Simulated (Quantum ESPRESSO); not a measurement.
# Collinear magnetic orders of NaFeO2 with Quantum ESPRESSO, part 3 of 3

Wanted: the moments of NaFeO2 and the energy of each order that was tried.

Quantum ESPRESSO 7.5; PBE with U = 4.5 eV on Fe d (ortho-atomic projectors); plane waves with GBRV 1.5 PBE potentials, no spin-orbit coupling.

So far, absolute magnetization (μB): step 2 (run 1, typed as ferro +) 5.00.

**5. Run 4 (antiferro q=(0,0,1/2) +−)**

This order needs a doubled cell of 8 atoms.

pw.in

```
&CONTROL
  calculation = 'scf'
  prefix = 'pwscf'
  outdir = './tmp'
  pseudo_dir = './pseudo'
  disk_io = 'nowf'
/
&SYSTEM
  ibrav = 0
  celldm(1) = 8
  nat = 8
  ntyp = 4
  ecutwfc = 40
  ecutrho = 280
  nbnd = 49
  occupations = 'smearing'
  smearing = 'fd'
  degauss = 0.00367493
  nspin = 2
  starting_magnetization(1) = 0
  starting_magnetization(2) = 0.25
  starting_magnetization(3) = -0.25
  starting_magnetization(4) = 0
/
&ELECTRONS
  conv_thr = 1.6d-08
  electron_maxstep = 150
  mixing_beta = 0.3
/
ATOMIC_SPECIES
Na     22.9898 na_pbe_v1.5.uspp.F.UPF
Fe1    55.8450 fe_pbe_v1.5.uspp.F.UPF
Fe2    55.8450 fe_pbe_v1.5.uspp.F.UPF
O      15.9990 o_pbe_v1.2.uspp.F.UPF
CELL_PARAMETERS alat
   0.3564502976293    0.2057966752795    1.2606964659090
  -0.3564502976293    0.2057966752795    1.2606964659090
   0.0000000000000   -0.8231867011179    2.5213929318180
ATOMIC_POSITIONS crystal
Na      0.0000000000    0.0000000000    0.0000000000
Na      0.0000000000    0.0000000000    0.5000000000
Fe1     0.5000000000    0.5000000000    0.2500000000
Fe2     0.5000000000    0.5000000000    0.7500000000
O       0.7651388400    0.7651388400    0.3825694200
O       0.7651388400    0.7651388400    0.8825694200
O       0.2348611600    0.2348611600    0.1174305800
O       0.2348611600    0.2348611600    0.6174305800
K_POINTS automatic
10 10 5 0 0 0
HUBBARD {ortho-atomic}
U Fe1-3d 4.5000
U Fe2-3d 4.5000
```

On the command line:

```sh
> OMP_NUM_THREADS=1 mpirun -n 4 pw.x -nk 4 -in pw.in > pw.out
```

The log of the run:

```text
     [... lines left out ...]
Program PWSCF v.7.5 starts
     [... lines left out ...]
     number of atoms/cell      =            8
     [... lines left out ...]
     number of electrons       =        74.00
     number of Kohn-Sham states=           49
     kinetic-energy cutoff     =      40.0000  Ry
     charge density cutoff     =     280.0000  Ry
     scf convergence threshold =      1.6E-08
     [... lines left out ...]
      4 Sym. Ops., with inversion, found ( 2 have fractional translation)
     [... lines left out ...]
     number of k points=   141  Fermi-Dirac smearing, width (Ry)=  0.0037
     [... lines left out ...]
     iteration # 13     ecut=    40.00 Ry     beta= 0.30
     [... lines left out ...]
     Magnetic moment per site  (integrated on atomic sphere of radius R)
     atom   1 (R=0.229)  charge=  8.0038  magn=  0.0000
     atom   2 (R=0.229)  charge=  8.0038  magn=  0.0000
     atom   3 (R=0.200)  charge= 13.1183  magn=  3.9953
     atom   4 (R=0.200)  charge= 13.1183  magn= -3.9953
     atom   5 (R=0.200)  charge=  5.6382  magn=  0.0986
     atom   6 (R=0.200)  charge=  5.6382  magn= -0.0986
     atom   7 (R=0.200)  charge=  5.6382  magn=  0.0986
     atom   8 (R=0.200)  charge=  5.6382  magn= -0.0986
     [... lines left out ...]
     Tr[ns(  3)] (up, down, total) =   4.98113  0.72422  5.70535
     [... lines left out ...]
     Tr[ns(  4)] (up, down, total) =   0.72422  4.98113  5.70535
     [... lines left out ...]
     the Fermi energy is     9.7221 ev
!    total energy              =    -820.59202113 Ry
     estimated scf accuracy    <          3.4E-09 Ry
     smearing contrib. (-TS)   =      -0.00000000 Ry
     [... lines left out ...]
     total magnetization       =     0.00 Bohr mag/cell
     absolute magnetization    =     9.12 Bohr mag/cell
     convergence has been achieved in  13 iterations
```

Wall time 6.1 min (4 MPI ranks of Intel Xeon 6975P-C (Granite Rapids), shared host); peak memory 1.2 GiB.

Numbers from this step:

- smearing term TS: 4.54e-10 eV
- magnetization: 0 μB
- absolute magnetization: 9.117 μB
- final state: antiferromagnetic
- largest moment: 3.995 μB

**6. Run 5, typed as no spin polarisation**

pw.in

```
&CONTROL
  calculation = 'scf'
  prefix = 'pwscf'
  outdir = './tmp'
  pseudo_dir = './pseudo'
  disk_io = 'nowf'
/
&SYSTEM
  ibrav = 0
  celldm(1) = 8
  nat = 4
  ntyp = 3
  ecutwfc = 40
  ecutrho = 280
  nbnd = 27
  occupations = 'smearing'
  smearing = 'fd'
  degauss = 0.00367493
/
&ELECTRONS
  conv_thr = 8d-09
  electron_maxstep = 150
  mixing_beta = 0.3
/
ATOMIC_SPECIES
Na     22.9898 na_pbe_v1.5.uspp.F.UPF
Fe     55.8450 fe_pbe_v1.5.uspp.F.UPF
O      15.9990 o_pbe_v1.2.uspp.F.UPF
CELL_PARAMETERS alat
   0.3564502976293    0.2057966752795    1.2606964659090
  -0.3564502976293    0.2057966752795    1.2606964659090
   0.0000000000000   -0.4115933505589    1.2606964659090
ATOMIC_POSITIONS crystal
Na      0.0000000000    0.0000000000    0.0000000000
Fe      0.5000000000    0.5000000000    0.5000000000
O       0.7651388400    0.7651388400    0.7651388400
O       0.2348611600    0.2348611600    0.2348611600
K_POINTS automatic
10 10 10 0 0 0
HUBBARD {ortho-atomic}
U Fe-3d 4.5000
```

The log of the run:

```text
     [... lines left out ...]
Program PWSCF v.7.5 starts
     [... lines left out ...]
     number of atoms/cell      =            4
     [... lines left out ...]
     number of electrons       =        37.00
     number of Kohn-Sham states=           27
     kinetic-energy cutoff     =      40.0000  Ry
     charge density cutoff     =     280.0000  Ry
     scf convergence threshold =      8.0E-09
     [... lines left out ...]
     12 Sym. Ops., with inversion, found
     [... lines left out ...]
     number of k points=   116  Fermi-Dirac smearing, width (Ry)=  0.0037
     [... lines left out ...]
     iteration # 13     ecut=    40.00 Ry     beta= 0.30
     [... lines left out ...]
     Tr[ns(  2)] =   6.18366
     [... lines left out ...]
     the Fermi energy is     8.1615 ev
!    total energy              =    -410.11724444 Ry
     estimated scf accuracy    <          1.5E-09 Ry
     smearing contrib. (-TS)   =      -0.00164793 Ry
     [... lines left out ...]
     convergence has been achieved in  13 iterations
```

It took 31 s on 4 MPI ranks; peak memory 0.44 GiB.

Numbers from this step:

```yaml
smearing_term_ts: 0.02242 eV
final_state: non-magnetic (no spin polarisation)
```

**7. The states side by side**

An order is kept where moments of 0.15 μB or more survive with the typed signs; meshes match where a doubled cell samples the same k points as the first cell.

Orders:

```csv
start,final state,typed order kept,energy over the lowest (meV a seeded atom),largest site moment (μB),net moment (μB a cell of the first run),mesh matched,CPU time (s)
ferro +,ferromagnetic,yes,7.704,4.01,5,yes,278.2
"antiferro q=(1/2,1/2,1/2) +-",antiferromagnetic,yes,5.865,4.009,0,yes,1837
"antiferro q=(0,1/2,1/2) +-",antiferromagnetic,yes,0.7987,3.996,0,yes,2566
"antiferro q=(0,0,1/2) +-",antiferromagnetic,yes,0,3.995,0,yes,1462
no spin polarisation,non-magnetic,-,2432,0,0,yes,124.3
```

**8. Occupations of the corrected shells in the lowest state**

Occupations of the Hubbard shells:

```csv
block,type,shell,spin,electrons,occupation numbers
3,Fe1,3d,up,4.981,0.995 0.996 0.997 0.997 0.997
3,Fe1,3d,down,0.7242,0.064 0.072 0.072 0.251 0.266
4,Fe2,3d,up,0.7242,0.064 0.072 0.072 0.251 0.266
4,Fe2,3d,down,4.981,0.995 0.996 0.997 0.997 0.997
```

**9. Outcome**

```
lowest state found                       : antiferromagnetic (from antiferro q=(0,0,1/2) +-)
largest site moment                      : 4.00 μB
next state with moments                  : antiferromagnetic, 0.799 meV a seeded atom higher
state without moments (under the same U) : 2432 meV a seeded atom higher
```

In words: The two lowest states lie so close that the mesh, the smearing, the functional or spin–orbit coupling could swap them. Under a U the spinless run pays the Hubbard penalty of a partly filled shell, so its energy overstates what forming the moments gains. This is the lowest of 5 collinear or spinless starts, no proof of the ground state.

[Logs and program files are shortened in this print: banners, set-up blocks, solver, clock and traceback lines can be left out without a mark of their own.]

[Logs are printed without paths, hosts, clocks, repeated set-up lines and the standing remarks that a program may print on its own settings, such as how far it seeks lower states.]

[Hosts, paths, dates, database ids (printed as entryN), source tags and the programs' standing remarks are cut or masked in the printed files.]

[Where a cell is said to come from a database of computed structures, the database is the Materials Project.]
